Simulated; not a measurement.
# Cu: what the settings do to the optical spectrum

Aim: to see which settings the spectrum of Cu depends on, and what each costs.

Main program and level: unnamed code; DFT, PBE, plane-wave PAW, default files, scalar-relativistic, independent-particle optical response without local fields.

Report form: the programs' logs are mostly left out.

### Step 1. Set-up

Symmetry: Fm-3m, No. 225, cubic system. Conventional cell: a = 3.615 Å, b = 3.615 Å, c = 3.615 Å, α = 90.00°, β = 90.00°, γ = 90.00°. Nearest to Cu lie 12 Cu at 2.56 Å.

### Step 2. Spectrum

With the density converged, the vertical transitions are summed over the zone.

Contents of input.yaml:

```yaml
crystal:
  lattice:
    - [0.0, 1.8075, 1.8075]
    - [1.8075, 0.0, 1.8075]
    - [1.8075, 1.8075, 0.0]
  atoms:
    - { symbol: Cu, position: [0.0, 0.0, 0.0] }
kpoints:
  mp_grid: { grid: [14, 14, 14] }
scf:
  occupations: { method: fermi_dirac, width: 0.05 }
hamiltonian:
  xc: pbe
  pseudopotentials: { kind: paw }
output:
  optics:
    e_range: [0, 20]
    de: 0.05
    sigma: 0.1
    drude_damping: 0.03
    nscf_kmesh: { grid: [16, 16, 16] }
    bands: { spectra_wanted_up_to: 20 }
```

Run with:

```bash
> dft run input.yaml --threads 4 --pin off --max-ram 8192MiB --backend cpu --events-out ev --progress --plain --runs-dir out
```

Wall time 8 s (4 threads of Intel Xeon Platinum 8559C (Emerald Rapids), shared host); peak memory 1.1 GiB.

This step gave:

```
main peak of the optical conductivity above 1 eV, first axis : 4.806 eV
Drude plasma energy, first axis                              : 8.932 eV
bands summed                                                 : 19
spectra valid up to                                          : 33.79 eV
program's estimate of the k-sum error in Im epsilon          : 0.21 %
electrons in the f-sum                                       : 5.969
```

The Im ε, any direction has structure finer than the step of the table below, so its rows give means over 1 eV, whole bins alone (the curve runs from 0.3 to 20 eV). Peaks (eV: height): 1.9: 9.13, 4.8: 8.03.

Table of Im ε, any direction by photon energy; means over each step:

```
photon energy (eV)  Im ε, any direction
                 1                 4.36
                 2                 7.57
                 3                 6.99
                 4                 5.88
                 5                 6.69
                 6                 3.86
                 7                 3.24
                 8                 2.64
                 9                 2.28
                10                 1.82
                11                 1.75
                12                 1.76
                13                 1.80
                14                 1.74
                15                 1.69
                16                 1.41
                17                 1.21
                18                 1.04
                19                0.854
```

### Step 3. Functional LDA

Another local or semilocal functional on the same cell shows how much of the result is the choice of functional.

This step: DFT, LDA, plane-wave PAW, default files, scalar-relativistic, independent-particle optical response without local fields.

input.yaml: that of step 2 with these lines changed.

```diff
@@ -12,3 +12,3 @@
 hamiltonian:
-  xc: pbe
+  xc: lda
   pseudopotentials: { kind: paw }
```

The job ended after 8.1 s (4 threads; peak memory 1.1 GiB; 29 s of CPU time).

Read-outs, printed or worked out from the files:

* main peak of the optical conductivity above 1 eV, first axis: 4.813 eV
* Drude plasma energy, first axis: 8.964 eV
* spectra valid up to: 33.65 eV
* electrons in the f-sum: 5.978

The Im ε has structure finer than the step of the table below, so its rows give means over 1 eV, whole bins alone (the curve runs from 0.3 to 20 eV). Peaks (eV: height): base run 1.9: 9.13, 4.8: 8.03; functional LDA 1.9: 9.02, 4.8: 7.75.

The runs together. The Im ε by photon energy; means over each step:

```
photon energy (eV)  base run  functional LDA
                 1      4.36            4.37
                 2      7.57            7.40
                 3      6.99            6.98
                 4      5.88            6.02
                 5      6.69            6.57
                 6      3.86            3.90
                 7      3.24            3.25
                 8      2.64            2.63
                 9      2.28            2.26
                10      1.82            1.83
                11      1.75            1.74
                12      1.76            1.78
                13      1.80            1.79
                14      1.74            1.74
                15      1.69            1.68
                16      1.41            1.40
                17      1.21            1.20
                18      1.04            1.03
                19     0.854           0.842
```

The conductivity's main peak above 1 eV stays at 4.81 eV and the Drude plasma energy along the first axis goes from 8.93 to 8.96 eV, at about the same cost.

### Step 4. Functional r2SCAN

r2SCAN is a meta-GGA; through the kinetic-energy density it tends to open gaps somewhat over a GGA.

This step: DFT, r2SCAN, plane-wave PAW, default files, scalar-relativistic, independent-particle optical response without local fields.

input.yaml: that of step 3 with these lines changed.

```diff
@@ -12,3 +12,3 @@
 hamiltonian:
-  xc: lda
+  xc: r2scan
   pseudopotentials: { kind: paw }
```

Wall time 9.6 s (4 threads); peak memory 1.1 GiB; 35 s of CPU time.

Numbers from this step:

| Item | Value |
| --- | --- |
| main peak of the optical conductivity above 1 eV, first axis | 4.977 eV |
| Drude plasma energy, first axis | 9.134 eV |
| spectra valid up to | 35.23 eV |
| program's estimate of the k-sum error in Im epsilon | 0.22 % |
| electrons in the f-sum | 6.191 |

The Im ε has structure finer than the step of the table below, so its rows give means over 1 eV, whole bins alone (the curve runs from 0.3 to 20 eV). Peaks (eV: height): base run 1.9: 9.13, 4.8: 8.03; functional r2SCAN 2.0: 8.54, 5.0: 7.89.

The runs together. The Im ε by photon energy; means over each step:

```
photon energy (eV)  base run  functional r2SCAN
                 1      4.36               4.49
                 2      7.57               6.54
                 3      6.99               6.79
                 4      5.88               5.54
                 5      6.69               6.69
                 6      3.86               3.95
                 7      3.24               3.03
                 8      2.64               2.69
                 9      2.28               2.25
                10      1.82               1.84
                11      1.75               1.64
                12      1.76               1.60
                13      1.80               1.69
                14      1.74               1.66
                15      1.69               1.64
                16      1.41               1.53
                17      1.21               1.29
                18      1.04               1.12
                19     0.854              0.960
```

The conductivity's main peak above 1 eV goes from 4.81 to 4.98 eV and the Drude plasma energy along the first axis goes from 8.93 to 9.13 eV, at about the same cost.

### Step 5. Cost and result

Times are for 4 threads of Intel Xeon Platinum 8559C (Emerald Rapids), shared host. The series side by side:

```
no.                run  Drude plasma energy, first axis (eV)  main peak of the optical conductivity above 1 eV, first axis (eV)   time  memory (GiB)
  1           spectrum                                 8.932                                                              4.806    8 s           1.1
  2     functional LDA                                 8.964                                                              4.813  8.1 s           1.1
  3  functional r2SCAN                                 9.134                                                              4.977  9.6 s           1.1
```

### Step 6. What came out

- main peak of the optical conductivity above 1 eV, first axis: 4.81 eV
- Drude plasma energy, first axis: 8.93 eV

The Drude plasma energy along the first axis moves most in “functional r2SCAN” (+2 %). It changes by under 1 % in “functional LDA”. Along x the bare Drude plasma energy is 8.9 eV; Re ε first rises through zero at 4.44 eV, far lower, because interband transitions screen the carriers. Im ε is 5.7 there, so the loss peak at that energy is weak. Across the runs of step 5 the Drude plasma energy, first axis runs from 8.93 eV (spectrum) to 9.13 eV (functional r2SCAN). In the base run ε includes the program's bounded estimate of what the bands above those summed add. The carriers' damping of 0.03 eV is typed, not computed; at 0.8 eV the carriers give 100 % of Im ε along the first axis; the rest comes from the sum over bands, which at low energy also holds close bands and the noise of the mesh. The Fermi-Dirac width of 0.05 eV acts as an electron temperature of 580 K in the carriers' term.

[Logs are printed without paths, hosts, clocks, repeated set-up lines and the standing remarks that a program may print on its own settings, such as how far it seeks lower states.]

[Hosts, paths, dates, database ids (printed as entryN), source tags and the programs' standing remarks are cut or masked in the printed files.]
